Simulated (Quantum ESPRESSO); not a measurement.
# Near-edge structure at the Cu K edge of CuS2 (C2)

Aim: the near-edge shape at the Cu K edge of CuS2 (C2), and what the core hole does to it.

Method: X-ray absorption near-edge structure, plane-wave PAW LDA, one-electron final states by a Lanczos continued fraction, in Quantum ESPRESSO 7.5.

## 1. Set-up

The structure is monoclinic, space group C2 (No. 5). Conventional cell: a = 4.454 Å, b = 5.944 Å, c = 4.977 Å, α = 90.00°, β = 114.51°, γ = 90.00°. Cu has 4 S at 2.24 to 2.31 Å nearest. S has 1 S at 2.02 Å and 2 Cu at 2.24 to 2.31 Å nearest. Farther neighbours and most contacts between anions are not listed.

## 2. The field without a hole

A plain self-consistent run shows whether there is a gap, which decides the set-up of the core-hole run.

The PAW data sets are made with ld1.x, with reconstruction data.

File scf.in:

```
&control
   calculation='scf', prefix='x', pseudo_dir='../pp', outdir='tmp', tprnfor=.true.
/
&system
   ibrav=0, nat=3, ntyp=2, nbnd=16
   ecutwfc=61, ecutrho=340
   occupations='smearing', smearing='mv', degauss=0.015
/
&electrons
   conv_thr=3.0e-08, electron_maxstep=120
   mixing_beta=0.5
/
ATOMIC_SPECIES
Cu3 1.0 Cu.lda-dn-kjpaw.UPF
S 1.0 S.lda-nl-kjpaw.UPF
CELL_PARAMETERS angstrom
  2.22718400 -2.97207800 0.00000000
  2.22718400 2.97207800 0.00000000
  -2.06495100 0.00000000 4.52883200
ATOMIC_POSITIONS crystal
Cu3  0.27705400 0.72294600 0.50000000
S    0.92267500 0.94807200 0.78035200
S    0.05192800 0.07732500 0.21964800
K_POINTS automatic
8 8 6 0 0 0
```

Started as:

```sh
$ OMP_NUM_THREADS=1 mpirun --oversubscribe --bind-to none -np 4 pw.x -nk 4 -in scf.in > scf.out
```

The log of the run:

```text
     [... banner and references ...]
using ibrav=0 with symmetry is DISCOURAGED, use correct ibrav instead

     G-vector sticks info
     --------------------

     Using Slab Decomposition

     bravais-lattice index     =            0
     lattice parameter (alat)  =       7.0184  a.u.
     unit-cell volume          =     404.6030 (a.u.)^3
     number of atoms/cell      =            3
     number of atomic types    =            2
     number of electrons       =        23.00
     number of Kohn-Sham states=           16
     kinetic-energy cutoff     =      61.0000  Ry
     charge density cutoff     =     340.0000  Ry
     scf convergence threshold =      3.0E-08
     mixing beta               =       0.5000
     number of iterations used =            8  plain     mixing
     Exchange-correlation= SLA  PZ   NOGX NOGC
                           (   1   1   0   0   0   0   0)

     celldm(1)=   7.018392  celldm(2)=   0.000000  celldm(3)=   0.000000
     celldm(4)=   0.000000  celldm(5)=   0.000000  celldm(6)=   0.000000

     crystal axes: (cart. coord. in units of alat)
               a(1) = (   0.599677  -0.800242   0.000000 )
               a(2) = (   0.599677   0.800242   0.000000 )
               a(3) = (  -0.555995   0.000000   1.219404 )

     reciprocal axes: (cart. coord. in units 2 pi/alat)
               b(1) = (  0.833782 -0.624811  0.380169 )
               b(2) = (  0.833782  0.624811  0.380169 )
               b(3) = ( -0.000000  0.000000  0.820073 )

     PseudoPot. #1 for Cu:     Pseudo is Projector augmented-wave + core cor, Zval = 11.0

     ../pp/S.lda-nl-kjpaw.UPF
     Pseudo is Projector augmented-wave + core cor, Zval =  6.0
     Shape of augmentation charge: PSQ
     Using radial grid of 1151 points,  4 beta functions with:
                l(1) =   0
                l(2) =   0
                l(3) =   1
                l(4) =   1
     Q(r) pseudized with 0 coefficients

     atomic species   valence    mass     pseudopotential
     Cu3              11.00     1.00000     Cu( 1.00)
     S                 6.00     1.00000     S ( 1.00)

      2 Sym. Ops. (no inversion) found

   Cartesian axes

     site n.     atom                  positions (alat units)
         1        Cu3    tau(   1) = (   0.3216794   0.3568216   0.6097018  )
         2        S      tau(   2) = (   0.6879719   0.0203238   0.9515640  )
         3        S      tau(   3) = (  -0.0446132   0.0203238   0.2678396  )

     number of k points=   114  Marzari-Vanderbilt smearing, width (Ry)=  0.0150

     Number of k-points >= 100: set verbosity='high' to print them.

     Dense  grid:    42829 G-vectors     FFT dimensions: (  45,  45,  60)

     Smooth grid:    26083 G-vectors     FFT dimensions: (  36,  36,  48)

     Initial potential from superposition of free atoms

     starting charge      22.9998, renormalised to      23.0000
     Starting wfcs are   17 randomized atomic wfcs
     Checking if some PAW data can be deallocated...

     per-process dynamical memory:    58.4 Mb

     Self-consistent Calculation

     iteration #  1     ecut=    61.00 Ry     beta= 0.50
     Davidson diagonalization with overlap
     ethr =  1.00E-02,  avg # of iterations =  4.6

     Threshold (ethr) on eigenvalues was too large:
     Diagonalizing with lowered threshold

     Davidson diagonalization with overlap
     ethr =  2.99E-04,  avg # of iterations =  3.4

     total energy              =    -335.57618073 Ry
     estimated scf accuracy    <       0.08137091 Ry

     iteration #  2     ecut=    61.00 Ry     beta= 0.50
     Davidson diagonalization with overlap
     ethr =  3.54E-04,  avg # of iterations =  2.1

     total energy              =    -335.58333538 Ry
     estimated scf accuracy    <       0.22363545 Ry

     iteration #  3     ecut=    61.00 Ry     beta= 0.50
     Davidson diagonalization with overlap
     ethr =  3.54E-04,  avg # of iterations =  2.0

     total energy              =    -335.61074888 Ry
     estimated scf accuracy    <       0.00262398 Ry

     iteration #  4     ecut=    61.00 Ry     beta= 0.50
     Davidson diagonalization with overlap
     ethr =  1.14E-05,  avg # of iterations =  7.8

     total energy              =    -335.61089786 Ry
     estimated scf accuracy    <       0.00130428 Ry

     iteration #  5     ecut=    61.00 Ry     beta= 0.50
[...]
total energy              =    -335.61112264 Ry
     estimated scf accuracy    <       0.00004588 Ry

     iteration #  6     ecut=    61.00 Ry     beta= 0.50
[...]
total energy              =    -335.61113544 Ry
     estimated scf accuracy    <       0.00000291 Ry

     iteration #  7     ecut=    61.00 Ry     beta= 0.50
[...]
total energy              =    -335.61113665 Ry
     estimated scf accuracy    <       0.00000008 Ry

     iteration #  8     ecut=    61.00 Ry     beta= 0.50
     Davidson diagonalization with overlap
     ethr =  3.38E-10,  avg # of iterations =  4.3

     total energy              =    -335.61113666 Ry
     estimated scf accuracy    <       0.00000009 Ry

     iteration #  9     ecut=    61.00 Ry     beta= 0.50
     Davidson diagonalization with overlap
     ethr =  3.38E-10,  avg # of iterations =  2.0

     total energy              =    -335.61113668 Ry
     estimated scf accuracy    <       0.00000004 Ry

     iteration # 10     ecut=    61.00 Ry     beta= 0.50
     Davidson diagonalization with overlap
     ethr =  1.57E-10,  avg # of iterations =  1.0

     End of self-consistent calculation

     Number of k-points >= 100: set verbosity='high' to print the bands.

     the Fermi energy is     5.4924 ev

!    total energy              =    -335.61113668 Ry
     total all-electron energy =     -4896.876908 Ry
     estimated scf accuracy    <          3.9E-09 Ry
     smearing contrib. (-TS)   =      -0.00004380 Ry
     internal energy E=F+TS    =    -335.61109288 Ry

     The total energy is F=E-TS. E is the sum of the following terms:
     one-electron contribution =     -69.03648842 Ry
     hartree contribution      =      54.53633322 Ry
     xc contribution           =     -53.90049548 Ry
     ewald contribution        =     -94.48627226 Ry
     one-center paw contrib.   =    -172.72416993 Ry

     convergence has been achieved in  10 iterations

     Forces acting on atoms (cartesian axes, Ry/au):

     atom    1 type  1   force =    -0.00000000    0.00166099   -0.00000000
     atom    2 type  2   force =    -0.00272133   -0.00083050   -0.01713363
     atom    3 type  2   force =     0.00272133   -0.00083050    0.01713363

     Total force =     0.024619     Total SCF correction =     0.000053

     XML data file, charge density, pseudopotentials, collected wavefunctions

=------------------------------------------------------------------------------=
   JOB DONE.
=------------------------------------------------------------------------------=
```

Wall time 13 s (4 MPI ranks of AMD EPYC 9R45, shared host); peak memory 0.13 GiB.

Absorbing atoms carry a label of their own (element plus a letter or digit), as the spectrum program needs them as separate species.

The mesh shows no gap, so the system is treated as a metal and the core electron is put at the Fermi level (neutral cell).

## 3. Spectrum without a core hole, Cu atom 1

Without a hole the spectrum is the empty density of states of the right symmetry on the absorber, weighted by matrix elements. It needs only the small cell and serves as the baseline.

The absorber has 2 S at 2.24 Å and 2 S at 2.31 Å (distorted tetrahedral, site symmetry 2).

File xspectra.in:

```
&input_xspectra
   calculation='xanes_dipole', edge='K'
   prefix='x', outdir='tmp', xiabs=1, xe0=5.4924
   xonly_plot=.false., x_save_file='xanes.sav'
   xniter=3000, xcheck_conv=20, xerror=0.005
   xcoordcrys=.false., xepsilon(1)=1, xepsilon(2)=0, xepsilon(3)=0
/
&plot
   xnepoint=413, xemin=-10, xemax=45, terminator=.true., cut_occ_states=.true.
   xgamma=0.4
/
&pseudos
   filecore='../Cu.wfc'
/
&cut_occ
   cut_desmooth=0.1, cut_stepl=0.05, cut_stepu=0.05, cut_ierror=1e-5
/
7 7 5 0 0 0
```

Started as:

```sh
$ OMP_NUM_THREADS=1 mpirun --oversubscribe --bind-to none -np 4 xspectra.x -nk 4 -in xspectra.in > xspectra.out
```

The log of the run:

```text
     [... banner and references ...]
Reading input_file

     calculation: xanes_dipole

     xepsilon  [cartesian coordinates]:   1.000000   0.000000   0.000000

     xonly_plot: FALSE
        => complete calculation: Lanczos + spectrum plot

     filecore (core-wavefunction file): ../Cu.wfc

     main plot parameters:
        cut_occ_states: TRUE
        gamma_mode:  constant
        -> using xgamma [eV]:  0.40
        xemin [eV]: -10.00
        xemax [eV]:  45.00
        xnepoint:  413
        xe0 [eV]:   5.492400 (energy zero read in input file)

[...]
Results of STEP 1 successfully written in x_save_file
     x_save_file name:
     ->  xanes.sav
     x_save_file version:  2

     ... End STEP 1 ...

     ... Begin STEP 2 ...

     The spectrum is calculated using the following parameters:
        xe0 [eV]:    5.4924
        the occupied states are elimintate from the spectrum
        xemin [eV]: -10.00
        xemax [eV]:  45.00
        xnepoint:  413
        constant broadening parameter [eV]:    0.400
        Core level energy [eV]:  -8979.
         (from electron binding energy of neutral atoms in X-ray data booklet)

     Cross-section successfully written in xanes.dat

     ... End STEP 2 ...

                                END JOB XSpectra
```

Elapsed: 61 s, on 4 MPI ranks; peak memory 0.1 GiB.

The core hole lives too briefly for so narrow a line (tabulated full width 1.6 eV). The run keeps xgamma small, and the tables are broadened afterwards: Lorentzian half width 0.78 eV up to 4 eV, rising linearly to 1.75 eV at 25 eV (not a setting of the program: the run's 0.4 eV curve was folded afterwards with a further Lorentzian).

The Cu K spectrum, Cu atom 1, no core hole (energy from the energy zero of the input (xe0, at the border of filled and empty states); intensity scaled to a mean of 1 over the first 20 eV; folded afterwards to Lorentzian half width 0.78 eV up to 4 eV, rising linearly to 1.75 eV at 25 eV; the points at xe0, where the cut of filled states can leave a spike, are interpolated; polarised curves are means over the symmetry-equivalent atoms):

| E (eV) | isotropic | ε ∥ x | ε ∥ y | ε ∥ z |
| --- | --- | --- | --- | --- |
| -2.0 | 0.08 | 0.09 | 0.08 | 0.07 |
| -1.5 | 0.10 | 0.11 | 0.10 | 0.08 |
| -1.0 | 0.12 | 0.13 | 0.12 | 0.10 |
| -0.5 | 0.15 | 0.18 | 0.16 | 0.12 |
| 0.0 | 0.21 | 0.25 | 0.22 | 0.15 |
| 0.5 | 0.23 | 0.28 | 0.25 | 0.17 |
| 1.0 | 0.24 | 0.29 | 0.26 | 0.17 |
| 1.5 | 0.27 | 0.32 | 0.30 | 0.18 |
| 2.0 | 0.32 | 0.40 | 0.35 | 0.21 |
| 2.5 | 0.36 | 0.47 | 0.35 | 0.25 |
| 3.0 | 0.40 | 0.52 | 0.34 | 0.32 |
| 3.5 | 0.43 | 0.53 | 0.35 | 0.42 |
| 4.0 | 0.50 | 0.54 | 0.39 | 0.55 |
| 4.5 | 0.59 | 0.62 | 0.46 | 0.69 |
| 5.0 | 0.68 | 0.72 | 0.57 | 0.77 |
| 5.5 | 0.80 | 0.87 | 0.70 | 0.82 |
| 6.0 | 0.94 | 1.07 | 0.86 | 0.88 |
| 6.5 | 1.07 | 1.25 | 1.01 | 0.94 |
| 7.0 | 1.17 | 1.34 | 1.16 | 1.02 |
| 7.5 | 1.25 | 1.36 | 1.28 | 1.10 |
| 8.0 | 1.24 | 1.27 | 1.31 | 1.14 |
| 8.5 | 1.18 | 1.15 | 1.22 | 1.17 |
| 9.0 | 1.14 | 1.06 | 1.13 | 1.22 |
| 9.5 | 1.13 | 1.00 | 1.07 | 1.32 |
| 10.0 | 1.16 | 1.00 | 1.04 | 1.45 |
| 10.5 | 1.21 | 1.03 | 1.05 | 1.55 |
| 11.0 | 1.24 | 1.07 | 1.10 | 1.57 |
| 11.5 | 1.25 | 1.11 | 1.16 | 1.48 |
| 12.0 | 1.25 | 1.17 | 1.21 | 1.37 |
| 12.5 | 1.25 | 1.24 | 1.26 | 1.26 |
| 13.0 | 1.26 | 1.29 | 1.30 | 1.19 |
| 13.5 | 1.28 | 1.33 | 1.34 | 1.15 |
| 14.0 | 1.30 | 1.37 | 1.40 | 1.12 |
| 14.5 | 1.30 | 1.38 | 1.42 | 1.10 |
| 15.0 | 1.29 | 1.37 | 1.40 | 1.09 |
| 15.5 | 1.27 | 1.35 | 1.37 | 1.11 |
| 16.0 | 1.27 | 1.33 | 1.34 | 1.15 |
| 16.5 | 1.27 | 1.31 | 1.31 | 1.20 |
| 17.0 | 1.28 | 1.29 | 1.29 | 1.25 |
| 17.5 | 1.28 | 1.28 | 1.27 | 1.28 |
| 18.0 | 1.28 | 1.28 | 1.26 | 1.30 |
| 18.5 | 1.30 | 1.29 | 1.26 | 1.33 |
| 19.0 | 1.32 | 1.31 | 1.27 | 1.37 |
| 19.5 | 1.34 | 1.33 | 1.29 | 1.40 |
| 20.0 | 1.36 | 1.34 | 1.32 | 1.42 |
| 20.5 | 1.38 | 1.35 | 1.36 | 1.43 |
| 21.0 | 1.41 | 1.37 | 1.42 | 1.43 |
| 21.5 | 1.43 | 1.37 | 1.48 | 1.44 |
| 22.0 | 1.45 | 1.37 | 1.53 | 1.46 |
| 22.5 | 1.47 | 1.37 | 1.56 | 1.47 |
| 23.0 | 1.47 | 1.37 | 1.56 | 1.48 |
| 23.5 | 1.47 | 1.38 | 1.56 | 1.47 |
| 24.0 | 1.47 | 1.40 | 1.54 | 1.46 |
| 24.5 | 1.46 | 1.41 | 1.53 | 1.45 |
| 25.0 | 1.47 | 1.43 | 1.53 | 1.45 |
| 25.5 | 1.47 | 1.43 | 1.52 | 1.45 |
| 26.0 | 1.47 | 1.44 | 1.53 | 1.45 |
| 26.5 | 1.48 | 1.44 | 1.54 | 1.44 |
| 27.0 | 1.48 | 1.45 | 1.56 | 1.44 |
| 27.5 | 1.48 | 1.46 | 1.56 | 1.43 |
| 28.0 | 1.47 | 1.46 | 1.55 | 1.41 |
| 28.5 | 1.46 | 1.46 | 1.53 | 1.39 |
| 29.0 | 1.45 | 1.47 | 1.51 | 1.36 |
| 29.5 | 1.43 | 1.47 | 1.49 | 1.33 |
| 30.0 | 1.41 | 1.46 | 1.48 | 1.31 |
| 30.5 | 1.40 | 1.45 | 1.47 | 1.30 |
| 31.0 | 1.40 | 1.43 | 1.46 | 1.30 |
| 31.5 | 1.40 | 1.42 | 1.46 | 1.32 |
| 32.0 | 1.41 | 1.41 | 1.46 | 1.35 |

Main maxima below 30 eV (height): 7.8 eV (1.25), 14.3 eV (1.30) and 27.2 eV (1.48). A K edge sees empty p states on the absorber.

## 4. Supercell without a hole, the energy reference

The photon energy needs a difference of total energies, so the cell and mesh of the coming hole run are first run without a hole.

File scf.in:

```
&control
   calculation='scf', prefix='x', pseudo_dir='../pp', outdir='tmp', tprnfor=.true.
/
&system
   ibrav=0, nat=9, ntyp=2, nbnd=43
   ecutwfc=61, ecutrho=340
   occupations='smearing', smearing='mv', degauss=0.015
/
&electrons
   conv_thr=9.0e-08, electron_maxstep=120
   mixing_beta=0.5
/
ATOMIC_SPECIES
Cu 1.0 Cu.lda-dn-kjpaw.UPF
S 1.0 S.lda-nl-kjpaw.UPF
CELL_PARAMETERS angstrom
  0.16223300 -2.97207800 4.52883200
  0.16223300 2.97207800 4.52883200
  -6.68155200 2.97207800 0.00000000
ATOMIC_POSITIONS crystal
Cu   0.94372067 0.55627933 0.83333333
Cu   0.61038733 0.88961267 0.16666667
Cu   0.27705400 0.22294600 0.50000000
S    0.19574500 0.58460700 0.63653500
S    0.86241167 0.91794033 0.96986833
S    0.52907833 0.25127367 0.30320167
S    0.11219133 0.10745667 0.03013167
S    0.77885800 0.44079000 0.36346500
S    0.44552467 0.77412333 0.69679833
K_POINTS automatic
6 6 6 0 0 0
```

Started as:

```sh
$ OMP_NUM_THREADS=1 mpirun --oversubscribe --bind-to none -np 4 pw.x -nk 4 -in scf.in > scf.out
```

The log of the run:

```text
     [... banner and references ...]
[banner, memory and clock lines left out]
Found identity + ( -0.3333  0.3333  0.3333) symmetry
     This is a supercell, fractional translations are disabled
     using ibrav=0 with symmetry is DISCOURAGED, use correct ibrav instead

     G-vector sticks info

     bravais-lattice index     =            0
     lattice parameter (alat)  =      10.2412  a.u.
     unit-cell volume          =    1213.8090 (a.u.)^3
[...]
atom    1 type  1   force =    -0.00003723    0.00185095    0.00002597
     atom    2 type  1   force =     0.00003723    0.00185095   -0.00002597
     atom    3 type  1   force =    -0.00000000    0.00203089    0.00000000
[...]
atom    8 type  2   force =     0.00317915   -0.00095504    0.01700062
     atom    9 type  2   force =     0.00321213   -0.00095699    0.01700705

     Total force =     0.042558     Total SCF correction =     0.000308

     XML data file, charge density, pseudopotentials, collected wavefunctions
[key lines of the parts left out:]
!    total energy              =   -1006.83330388 Ry
the Fermi energy is     5.4823 ev
convergence has been achieved in  10 iterations
```

The job ended after 78 s (4 MPI ranks; peak memory 0.38 GiB; 5.2 min of CPU time).

Reference energy: -199876.212 eV with the cores included.

## 5. The atom with a core hole

The frozen core must hold the hole, so the absorber gets a data set of its own.

File Cu.lda-dn-kjpaw-1sch.ld1.in:

```
&input
   title='Cu', zed=29., rel=1, iswitch=3, dft='PZ',
   config='1s1 2s2 2p6 3s2 3p6 4s2 4p0 3d10'
/
&inputp
   file_pseudopw='Cu.lda-dn-kjpaw-1sch.UPF', author='',
   lpaw=.true.,
   pseudotype=3,
   lloc=-1,
   rcloc=1.9,
   which_augfun='PSQ',
   rmatch_augfun_nc=.true.,
   nlcc=.true.,
   new_core_ps=.true.,
   rcore=1.0,
   tm=.true.,
   zval=12,
   lgipaw_reconstruction=.true., use_paw_as_gipaw=.true.
/
6
4S  1  0  2.00  0.00  1.17  2.10  0.0
4S  1  0  0.00  6.10  1.17  2.10  0.0
4P  2  1  0.00  0.00  1.17  2.10  0.0
4P  2  1  0.00  6.30  1.17  2.10  0.0
3D  3  2  10.00  0.00  1.17  1.80  0.0
3D  3  2  0.00  -0.20  1.17  1.80  0.0
```

Started as:

```sh
$ ld1.x < Cu.lda-dn-kjpaw-1sch.ld1.in > Cu.lda-dn-kjpaw-1sch.ld1.out
```

The log of the run:

```text
     [... banner and references ...]
PAW data will be used for GIPAW calculation
     --------------------------- All-electron run ----------------------------

     Cu
     scalar relativistic calculation

     atomic number is 29.00
     dft =PZ   lsd =0 sic =0 latt =0  beta=0.20 tr2=1.0E-14
     Exchange-correlation= PZ
                           (   1   1   0   0   0   0   0)
     mesh =1199 r(mesh) = 100.25372 a.u. xmin = -7.00 dx = 0.01250
     1 Ry =  13.60569312 eV, c = 137.03599908

     n l     nl                  e(Ry)          e(Ha)          e(eV)
     1 0     1S 1( 1.00)      -673.7219      -336.8609     -9166.4529
     2 0     2S 1( 2.00)       -83.0473       -41.5236     -1129.9159
     2 1     2P 1( 6.00)       -73.5362       -36.7681     -1000.5110
[...]
3 2     3D 1(10.00)        -0.7898        -0.3949       -10.7453

     final scf error:  3.6E-15 reached in  23 iterations

     Etot =   -2643.535718 Ry,   -1321.767859 Ha,  -35967.135736 eV

     Ekin =    2675.040961 Ry,    1337.520480 Ha,   36395.786403 eV
     Encl =   -6539.748393 Ry,   -3269.874196 Ha,  -88977.809733 eV
     Eh   =    1335.868962 Ry,     667.934481 Ha,   18175.423154 eV
     Exc  =    -114.697248 Ry,     -57.348624 Ha,   -1560.535560 eV

     normalization and overlap integrals

     s(1S/1S) =  1.000000  <r> =   0.0517  <r2> =    0.0036  r(max) =   0.0341
     s(1S/2S) = -0.004157
     s(1S/3S) = -0.001547
     s(1S/4S) = -0.000367
     s(2S/2S) =  1.000000  <r> =   0.2298  <r2> =    0.0623  r(max) =   0.1935
[...]
s(2P/2P) =  1.000000  <r> =   0.1991  <r2> =    0.0486  r(max) =   0.1526
     s(2P/3P) = -0.000741
     s(2P/4P) = -0.000107
     s(3S/3S) =  1.000000  <r> =   0.6915  <r2> =    0.5532  r(max) =   0.5961
[...]
Encl =   -6539.748393 Ry,   -3269.874196 Ha,  -88977.809733 eV
     Eh   =    1335.868962 Ry,     667.934481 Ha,   18175.423154 eV
     Exc  =    -114.697248 Ry,     -57.348624 Ha,   -1560.535560 eV

     normalization and overlap integrals

[...]
s(2S/4S) = -0.000212
     s(2P/2P) =  1.000000  <r> =   0.1991  <r2> =    0.0486  r(max) =   0.1526
     s(2P/3P) = -0.000741
     s(2P/4P) = -0.000107
     s(3S/3S) =  1.000000  <r> =   0.6915  <r2> =    0.5532  r(max) =   0.5961
     s(3S/4S) = -0.000124
     s(3P/3P) =  1.000000  <r> =   0.7159  <r2> =    0.6064  r(max) =   0.5961
     s(3P/4P) = -0.000066
     s(4S/4S) =  1.000000  <r> =   2.6699  <r2> =    8.3652  r(max) =   2.1069
     s(4P/4P) =  1.000000  <r> =   4.1268  <r2> =   20.8534  r(max) =   3.0274
     s(3D/3D) =  1.000000  <r> =   0.9068  <r2> =    1.1188  r(max) =   0.5600

     ------------------------ End of All-electron run ------------------------

     ---------------------- Testing the pseudopotential ----------------------

     Cu
     scalar relativistic calculation

     atomic number is 29.00   valence charge is 12.00
     dft = SLA  PZ   NOGX NOGC   lsd =0 sic =0 latt =0  beta=0.20 tr2=1.0E-14
     mesh =1199 r(mesh) = 100.25372 xmin = -7.00 dx = 0.01250

     n l     nl             e AE (Ry)        e PS (Ry)    De AE-PS (Ry)
     1 0     4S   1( 2.00)       -0.44770       -0.44770        0.00000
     2 1     4P   1( 0.00)       -0.09469       -0.09469        0.00000
     3 2     3D   1(10.00)       -0.78977       -0.78977        0.00001

     eps = 8.1E-15  iter =  4

     Etot =   -2643.535718 Ry,   -1321.767859 Ha,  -35967.135736 eV
     Etotps =  -215.925849 Ry,    -107.962925 Ha,   -2937.820843 eV

     Ekin =     228.621191 Ry,     114.310595 Ha,    3110.549765 eV
     Encl =    -453.165261 Ry,    -226.582630 Ha,   -6165.627470 eV
     Ehrt =     123.315460 Ry,      61.657730 Ha,    1677.792311 eV
     Ecxc =    -114.697240 Ry,     -57.348620 Ha,   -1560.535448 eV
     (Ecc =     -19.984111 Ry,      -9.992055 Ha,    -271.897679 eV)

     ---------------------- End of pseudopotential test ----------------------
```

It took 0.81 s on 1 MPI rank; peak memory 0.13 GiB.

Removing the core electron and adding it to the valence shell costs the free atom 8992.5 eV.

(Part 1 of 3 ends here.)

[Banner, clock and machine lines of the logs are left out without a mark of their own.]

[Logs are printed without paths, hosts, clocks, repeated set-up lines and the standing remarks that a program may print on its own settings, such as how far it seeks lower states.]

[Hosts, paths, dates, database ids (printed as entryN), source tags and the programs' standing remarks are cut or masked in the printed files.]

[Lists of maxima count a maximum above −3 eV only where it reaches 4 % of the highest in the window and stands out from its surroundings by 2 % of it (1.5 % where it reaches 55 %); shoulders and weaker maxima are passed over, and of the rest the first, up to two pre-edge ones and the few strongest are named.]
